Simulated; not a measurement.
# Hf_Zn in ZnO (P6_3mc), charge 0, part 2 of 2

Aim: the structure, spin and electronic states of Hf_Zn in ZnO (P6_3mc) with charge 0. The model is a cell of 72 host atoms with 1 Zn taken out and 1 Hf put in.

Plane-wave PAW DFT, r2SCAN; relaxation and single points of a defect supercell.

So far: Starting point; Relaxing the atoms, r2SCAN.

## Step 3: Single point on the relaxed structure

Level of this step: plane-wave PAW DFT, r2SCAN; single point of a neutral defect supercell on the structure relaxed with r2SCAN; PAW set soft_1.

Defect states can disperse in a cell of this size, so the energy is taken again at a 2×2×2 shifted mesh, on the relaxed structure. This run also reports how far each state near the gap is spread, and the spin density at the nuclei.

The sampling is now a 2×2×2 shifted mesh.

Contents of q0_M2.point/input.yaml:

```yaml
crystal:
  checkpoint: "../q0_M2.relax.run"
  host: checkpoint
basis:
  ecutwfc: 500
  xc_grid: 2
hamiltonian:
  xc: r2scan
  pseudopotentials: { kind: paw, paw: { folder: soft_1 } }
kpoints:
  mp_grid: { grid: [2, 2, 2], shift: [0.5, 0.5, 0.5] }
magnetization:
  spin_polarized: true
  initial_magnetization: 2
  spin_locking: { lock_magnetization: hard }
scf:
  occupations: { method: fermi_dirac, width: 0.01 }
  max_iter: 60
output:
  forces: true
  eigenvalues: true
  charged_corrections:
    epsilon: [5.3, 5.3, 5.34]
    static_epsilon: [10.07, 10.07, 10.93]
    defect_position: [0.444444, 0.555556, 0.500209]
  eigenstates: { localisation: true }
  populations: true
  efg: {}
  band_densities: [{ bands: [v1, v1] }, { bands: [c1, c1] }]
  write_density: true
  write_potential: true
  volumetric_format: npy
  elf: true
checkpoint:
  read: "../q0_M2.relax.run"
  write: "../q0_M2.point.run"
  compress: false
  write_wavefunctions: false
  write_every: 100000
```

Launch:

```
$ dft run input.yaml --threads 4 --pin off --max-ram 15073MiB --backend cpu --events-out ev --progress --plain --runs-dir out
```

Numbers of over 12 decimals in the logs are rounded to 6 here.

The program printed:

```text
[...]
crystal.checkpoint: the structure is that of <dir>, a `relax` run, at its step 7: its result, under r2scan at a charge of 0 e; 72 atoms read, 0 with a starting moment; crystal.structure_sha256 for this input is
Hf: output.efg is read without spin–orbit coupling, which moves field gradients at and beside such atoms by some per cent and up to a factor of two; PAW files take it under magnetization.noncollinear and magnetization.spin_orbit
[...]
Crystal: 72 atoms, lattice volume = 850.248 Å³
Basis set: ecut = 500 eV, 21561 PW (Γ), exchange–correlation on 144×144×160 points (8 copies of the dense FFT grid, shifted against one another)
Bands: 404, of which v1, the nominal top of the filled ones, is band 331 counted from 1 (330 counted from 0)
Symmetry: 1 space group operations
[...]
k-points: 4 of 8 (time reversal used)
[...]
Stability of the state it starts from, as read at its close in the collinear treatment: not read, because the mixer in use, unlike msr1, does not test its closes by its own steps (another_mixer); its run was given moments
Starting moments: Σ|m| = 2 μB on 72 of 72 sites; this step starts from the density that it was given
[...]
SCF iter  12: F=-152627.130507 eV  HF=-152627.130507 eV  |F-HF|=5.12e-9  |Δ(HF+E_count)|=   9.14e-9  Δρ=7.55e-7 (↑7.55e-7 ↓7.31e-7)  dr2=1.33e-8  dr2_τ=6.73e-11  dr2_m=1.03e-10  M=2.000 μB ∫|m|=2.062 μB  ethr=5.26e-12  ⟨swp⟩=6.5  Hψ=16516  notcnv=0
SCF 1 converged in 12 iterations: F = -152627.130507 eV  dr2 = 1.33e-8
[...]
this state was not tested for a lower state beside it, because the mixer in use, unlike msr1, does not test its closes by its own steps (another_mixer; see scf.mixing.algorithm and scf.lower_state_search)
SCF converged after 12 iterations
Magnetization: 2.0000 μB (332.0000 up, 330.0000 down)
Absolute magnetization: 2.0909 μB (∫|ρ↑−ρ↓|, with the PAW one-centre terms)
[...]
Per-site moments (μB) at R_I (Å): [(0.00331219, 0.808433), (0.00391571, 0.810531), (0.023000, 0.803413), [... 69 left out ...]
Free energy (F): -152627.130507 eV
[...]
Internal energy: -152627.130371 eV  (E = F + TS)
E sigma→0 (E₀):  -152627.130439 eV
Entropy (-TS):   -0.000136 eV (-0.002 meV/atom)
Fermi energy:    9.919074 (↑ 10.638464, ↓ 8.248068) eV
[...]
--- Forces (eV/Å), atoms counted from 1 ---
  atom   1  Zn     0.03219201    -0.01191461    -0.00266141
  atom   2  Zn     0.00471322    -0.02056044     0.01942073
  [... 8 atoms left out ...]
  atom  11  O      0.03554056    -0.05060342     0.01057505
  [... 1 atom left out ...]
  atom  13  Zn    -0.03998926     0.04708133     0.00585129
  [... 21 atoms left out ...]
  atom  35  O     -0.06535927     0.06418105    -0.04248486
  atom  36  O      0.01795960     0.01076666     0.03994727
  atom  37  Zn     0.04657401    -0.00678454    -0.00326748
  atom  38  Hf     0.00119704    -0.00721688     0.08665668
  [... 1 atom left out ...]
  atom  40  O     -0.01411161    -0.02305983    -0.02187405
  [... 2 atoms left out ...]
  atom  43  O      0.08909078    -0.01468966    -0.02934578
  [... 1 atom left out ...]
  atom  45  Zn    -0.04613874     0.02446807     0.01664948
  [... 16 atoms left out ...]
  atom  62  Zn     0.04129073    -0.03968219     0.01392060
  [... 10 atoms left out ...]
  max |Σ_I F_I| component: 3.86e-3 eV/Å
--- PAW observables at the nuclei: V_zz in 10²¹ V/m², potentials from the cell's mean, atoms counted from 1 ---
  [... 20 lines on atoms farther from the defect left out ...]
  atom  11  O  V_zz =    -2.439266   η = 0.4388   by run symmetry: allowed
            electrostatic potential = -623.671064 V   contact ρ = 2156.494288 e/Å³   contact ρ_s (e/Å³): all electrons +0.817882, valence +0.803252
  [... 2 lines on atoms farther from the defect left out ...]
  atom  13  Zn V_zz =    +5.336698   η = 0.1569   by run symmetry: allowed
[...]
atom  35  O  V_zz =    -2.515423   η = 0.3865   by run symmetry: allowed
[...]
atom  36  O  V_zz =    -0.158654   η = 0.6540   by run symmetry: allowed
[...]
atom  37  Zn V_zz =    +5.140367   η = 0.1428   by run symmetry: allowed
[...]
atom  38  Hf V_zz =   +10.644360   η = 0.2543   by run symmetry: allowed
[...]
atom  40  O  V_zz =    -1.805958   η = 0.1432   by run symmetry: allowed
[...]
atom  43  O  V_zz =    -2.427990   η = 0.4432   by run symmetry: allowed
[...]
atom  45  Zn V_zz =    +5.239357   η = 0.1544   by run symmetry: allowed
[...]
atom  62  Zn V_zz =    +4.941131   η = 0.0889   by run symmetry: allowed
[...]
--- Band table (eV; the first three rows and the last of 8) ---
[...]
[... further k-points left out ...]
--- Löwdin populations: 72 sites ---
  site symbol       q [e]    m [muB]
     0     Zn     10.5417     0.0306
     1     Zn     10.5532     0.0360
  [... 8 atoms left out ...]
    10      O      7.0261     0.0165
  [... 1 atom left out ...]
    12     Zn     10.5594     0.0458
  [... 21 atoms left out ...]
    34      O      7.0285     0.0144
    35      O      7.2950     0.0245
    36     Zn     10.5508     0.0375
    37     Hf     24.7394     0.0709
  [... 1 atom left out ...]
    39      O      7.0214     0.0182
  [... 2 atoms left out ...]
    42      O      7.0270     0.0167
  [... 1 atom left out ...]
    44     Zn     10.5561     0.0439
  [... 16 atoms left out ...]
    61     Zn     10.5394     0.0291
  [... 10 atoms left out ...]
  spilling = 0.008838 (of n_electrons = 662.000000)
--- Band densities, each state counted as filled ---
  window                                       electrons  max residual (eV)  cut levels
  bands: [v1, v1]                    1.000000 + 1.000000             1.9e-4           0
  bands: [c1, c1]                    1.000000 + 1.000000             1.8e-4           0
```

It took 7.6 min on 4 threads of Arm Neoverse V2, shared host; peak memory 8.5 GiB; 30 min of CPU time.

Reading the cycles: dr2 is the Hartree energy of the density residual (eV), the measure of convergence; HF is the Harris–Foulkes estimate of the energy, which meets the free energy F at convergence.

Under r2SCAN at a 2×2×2 shifted mesh the largest force component on this structure is 0.09 eV/Å.

From eigenstates.tsv, first k-point; energies on the run's zero. The participation number counts the atoms that a state is spread over, of 72; bands count from 0.

```csv
spin,band,energy (eV),occupation,participation,largest share on,share
down,324,6.792,1.00,47.7,O4,0.05
down,325,6.865,1.00,47.8,O15,0.04
down,326,6.880,1.00,50.6,O31,0.05
down,327,6.893,1.00,45.0,O31,0.04
down,328,7.023,1.00,51.7,O20,0.04
down,329,7.113,1.00,44.5,O55,0.05
down,330,9.850,0.00,70.8,O36,0.02
down,331,10.677,0.00,57.4,Zn34,0.03
down,332,10.768,0.00,59.1,O19,0.03
down,333,11.014,0.00,69.5,O64,0.02
down,334,11.586,0.00,56.1,O8,0.03
up,326,6.844,1.00,51.4,O31,0.05
up,327,6.858,1.00,46.0,O31,0.04
up,328,6.984,1.00,51.9,O20,0.04
up,329,7.077,1.00,44.5,O55,0.05
up,330,9.765,1.00,70.7,O36,0.02
up,331,10.574,1.00,57.1,Zn34,0.03
up,332,10.702,0.00,59.3,O19,0.03
up,333,10.930,0.00,69.1,O40,0.02
up,334,11.489,0.00,56.0,O8,0.03
up,335,11.631,0.00,59.4,Hf38,0.03
up,336,12.091,0.00,3.5,Hf38,0.52
```

Under r2SCAN at the first k-point of a 2×2×2 shifted mesh, the highest filled state is spin up, spread over 57 of 72 atoms, and the lowest empty one, 0.72 eV below it, is spin down, spread over 71 of 72 atoms.

Valence electrons by atom (Löwdin), nearest atoms first, with the excess over far atoms of the same element, which can also hold differences between inequivalent host sites (the log counts sites from 0):

| atom | distance from the centre (Å) | electrons | excess |
| --- | --- | --- | --- |
| Hf38 | 0.10 | 24.739 | - |
| O40 | 1.87 | 7.021 | -0.299 |
| O43 | 1.99 | 7.027 | -0.293 |
| O11 | 2.00 | 7.026 | -0.294 |
| O35 | 2.00 | 7.029 | -0.292 |
| O36 | 3.08 | 7.295 | -0.025 |
| Zn45 | 3.29 | 10.556 | 0.012 |
| Zn37 | 3.29 | 10.551 | 0.006 |

The atoms' spheres hold 0.88 of the 2 μB, none over 0.03 μB.

Isotropic hyperfine couplings from the contact spin densities (Fermi contact term with core polarisation, no dipolar part), the largest:

| atom | isotope | distance from the centre (Å) | contact spin density (e/Å³) | A (MHz) |
| --- | --- | --- | --- | --- |
| Hf38 | 177Hf | 0.10 | 4.56 | 61.4 |
| O36 | 17O | 3.08 | 1.34 | -60.0 |
| O8 | 17O | 3.78 | 1.18 | -53.0 |
| O72 | 17O | 3.77 | 1.15 | -51.6 |
| O15 | 17O | 4.98 | 1.12 | -50.2 |
| O47 | 17O | 4.97 | 1.09 | -49.0 |
| Zn34 | 67Zn | 5.13 | 2.36 | 49.0 |
| O51 | 17O | 4.99 | 1.07 | -48.2 |
| O67 | 17O | 3.78 | 1.06 | -47.4 |
| O3 | 17O | 3.78 | 1.04 | -46.5 |

Spin density in the ac plane at fractional y = 0.556, through the centre, with atoms of Zn and O and Hf within 0.45 Å of it.

Ten even steps from '0' (-0.69 × 1e-2 e/Å³) to '9' (4.45 × 1e-2 e/Å³), each cell a mean:
```
111111111111011111111111111
111111111112211111111111111
111111111112211111111111111
111111111111111111111111111
111111222211111222111111111
111111122111111222111111111
114741111114631121126621111
126951111116831111128931111
112321111112311111113311111
111111111111111111111111111
111111111111111111211111111
110011111111211111111001111
111111111111211111111111111
111111111111111111111211111
111111111112221111111111111
111111111111111111111111111
111111122111111222111111111
111111122112311122111111111
124741121127941121126731111
125951111117941111128831111
112321111111211111112311111
111111112221112221111111111
111111112221112211111111111
110011111210012111111011111
```
Columns run along a (9.7 Å), rows up along c (10.4 Å). Atoms in or near the plane, at fractional coordinates: Zn at (0.11, 0.00), O at (0.11, 0.19), Zn at (0.10, 0.50), O at (0.11, 0.69), Zn at (0.44, 0.01), O at (0.44, 0.21), Hf at (0.44, 0.49), O at (0.44, 0.68), Zn at (0.78, 0.00), O at (0.78, 0.19), Zn at (0.79, 0.50), O at (0.78, 0.69).

Valence density in the ac plane at fractional y = 0.556, through the centre, with atoms of Zn and O and Hf within 0.45 Å of it. It is the smooth field of the valence electrons, not physical close to the nuclei.

Values in e/Å³, 13 rows by 16 columns, each cell a mean:
```
 0  6  4  0  0  0  2  4  1  0  0  1  7  2  0  0
 0  0  0  0  0  0  0  0  0  0  0  0  0  0  0  0
 0  0  0  0  0  0  0  0  0  0  0  0  0  0  0  0
 1  4  3  0  0  0  2  3  1  0  0  1  4  2  0  0
 0  3  2  0  0  0  2  4  1  0  0  1  3  1  0  0
 0  3  2  0  0  0  2  4  1  0  0  0  3  1  0  0
 1 16  8  0  0  1 14 31  4  0  0  1 17  6  0  0
 0  1  0  0  0  0  2  4  1  0  0  0  1  0  0  0
 0  0  0  0  0  0  0  0  0  0  0  0  0  0  0  0
 0  1  1  0  0  0  1  2  1  0  0  0  1  1  0  0
 1  5  4  0  0  0  3  5  1  0  0  1  6  3  0  0
 0  1  1  0  0  0  0  1  0  0  0  0  1  1  0  0
 1 11  8  0  0  0  6 16  1  0  0  1 15  3  0  0
```
Columns run along a (9.7 Å), rows up along c (10.4 Å). Atoms in or near the plane, at fractional coordinates: Zn at (0.11, 0.00), O at (0.11, 0.19), Zn at (0.10, 0.50), O at (0.11, 0.69), Zn at (0.44, 0.01), O at (0.44, 0.21), Hf at (0.44, 0.49), O at (0.44, 0.68), Zn at (0.78, 0.00), O at (0.78, 0.19), Zn at (0.79, 0.50), O at (0.78, 0.69).

ELF in the ac plane at fractional y = 0.556, through the centre, with atoms of Zn and O and Hf within 0.45 Å of it. It is the smooth field of the valence electrons, not physical close to the nuclei.

Values, 13 rows by 16 columns, each cell a mean:
```
0.16 0.07 0.08 0.22 0.55 0.30 0.10 0.08 0.14 0.47 0.41 0.11 0.06 0.09 0.33 0.52
0.13 0.08 0.08 0.16 0.31 0.21 0.08 0.08 0.11 0.28 0.25 0.09 0.09 0.08 0.23 0.31
0.13 0.32 0.30 0.13 0.14 0.10 0.19 0.25 0.12 0.12 0.12 0.20 0.35 0.24 0.11 0.13
0.46 0.70 0.71 0.41 0.12 0.24 0.72 0.72 0.55 0.13 0.16 0.66 0.65 0.72 0.22 0.12
0.46 0.69 0.70 0.42 0.08 0.35 0.72 0.66 0.63 0.15 0.16 0.62 0.67 0.66 0.23 0.08
0.13 0.11 0.14 0.12 0.08 0.10 0.40 0.50 0.25 0.07 0.09 0.14 0.12 0.12 0.10 0.08
0.11 0.01 0.04 0.17 0.40 0.25 0.76 0.84 0.53 0.28 0.30 0.10 0.01 0.05 0.21 0.33
0.17 0.12 0.11 0.23 0.53 0.27 0.37 0.55 0.22 0.42 0.41 0.12 0.12 0.12 0.33 0.47
0.08 0.09 0.08 0.08 0.15 0.11 0.14 0.18 0.11 0.14 0.12 0.07 0.09 0.07 0.11 0.14
0.30 0.66 0.63 0.24 0.14 0.22 0.68 0.72 0.49 0.14 0.14 0.44 0.67 0.55 0.16 0.14
0.58 0.65 0.70 0.45 0.11 0.32 0.73 0.64 0.64 0.14 0.17 0.69 0.59 0.75 0.29 0.10
0.26 0.45 0.43 0.20 0.06 0.12 0.29 0.33 0.22 0.07 0.09 0.32 0.46 0.39 0.13 0.05
0.12 0.03 0.05 0.13 0.20 0.14 0.06 0.02 0.11 0.18 0.16 0.10 0.02 0.08 0.14 0.18
```
Columns run along a (9.7 Å), rows up along c (10.4 Å). Atoms in or near the plane, at fractional coordinates: Zn at (0.11, 0.00), O at (0.11, 0.19), Zn at (0.10, 0.50), O at (0.11, 0.69), Zn at (0.44, 0.01), O at (0.44, 0.21), Hf at (0.44, 0.49), O at (0.44, 0.68), Zn at (0.78, 0.00), O at (0.78, 0.19), Zn at (0.79, 0.50), O at (0.78, 0.69).

## Step 4: Summary of results

| Property | Result |
| --- | --- |
| charge | 0 |
| total moment | 2.00 μB, locked in the input |
| energy over the lowest state of this charge, uncorrected | 1.06 eV |
| energy gained in the first finished relaxation of this state as set up | 1.77 eV, from the randomly displaced start |
| largest displacement from the ideal sites | 0.16 Å |
| neighbours of Hf38 | O 1.96, O 1.96, O 1.97, O 1.97, O 2.97, Zn 3.25, Zn 3.25, Zn 3.25 Å |
| move of Hf38 off its site | 0.10 Å |
| highest filled state at the first k-point | spin up, spread over 57 of 72 atoms |
| lowest empty state at the first k-point | 0.72 eV below it, spin down, spread over 71 of 72 atoms |

**Reading.** At charge 0 the cell relaxes by 1.77 eV from its start (a figure that depends in part on that start) in its first finished relaxation; after the last one (r2SCAN) atoms stand up to 0.16 Å from the ideal sites; at the first k-point the highest filled state is spread over 57 of 72 atoms and the lowest empty one lies 0.72 eV below it. Another run of this charge, with another spin or start, lies 1.06 eV lower under r2SCAN at a 2×2×2 shifted mesh, so this is not the ground state. The energy fell by 1.767 eV from the randomly displaced start; against the sites as typed, O36 ends farthest off, by 0.16 Å, once the mean shift is taken out. Under r2SCAN the spin or a carrier reads as spread out; as far as it is, those hyperfine couplings shrink as the cell grows and aren't those of a centre alone. Limits: r2SCAN makes the gap too small and tends to spread out bound carriers; spin–orbit coupling, which can matter with heavy atoms, is left out.

[Logs are printed without paths, hosts, clocks, repeated set-up lines and the standing remarks that a program may print on its own settings, such as how far it seeks lower states.]

[Hosts, paths, dates, database ids (printed as entryN), source tags and the programs' standing remarks are cut or masked in the printed files.]

[A defect's name tells the site on which it was built; relaxed atoms can leave that site.]

[For some hosts the program warned that the k-mesh of the response run may be too coarse for force constants and the static dielectric constant; such warnings are not shown here.]
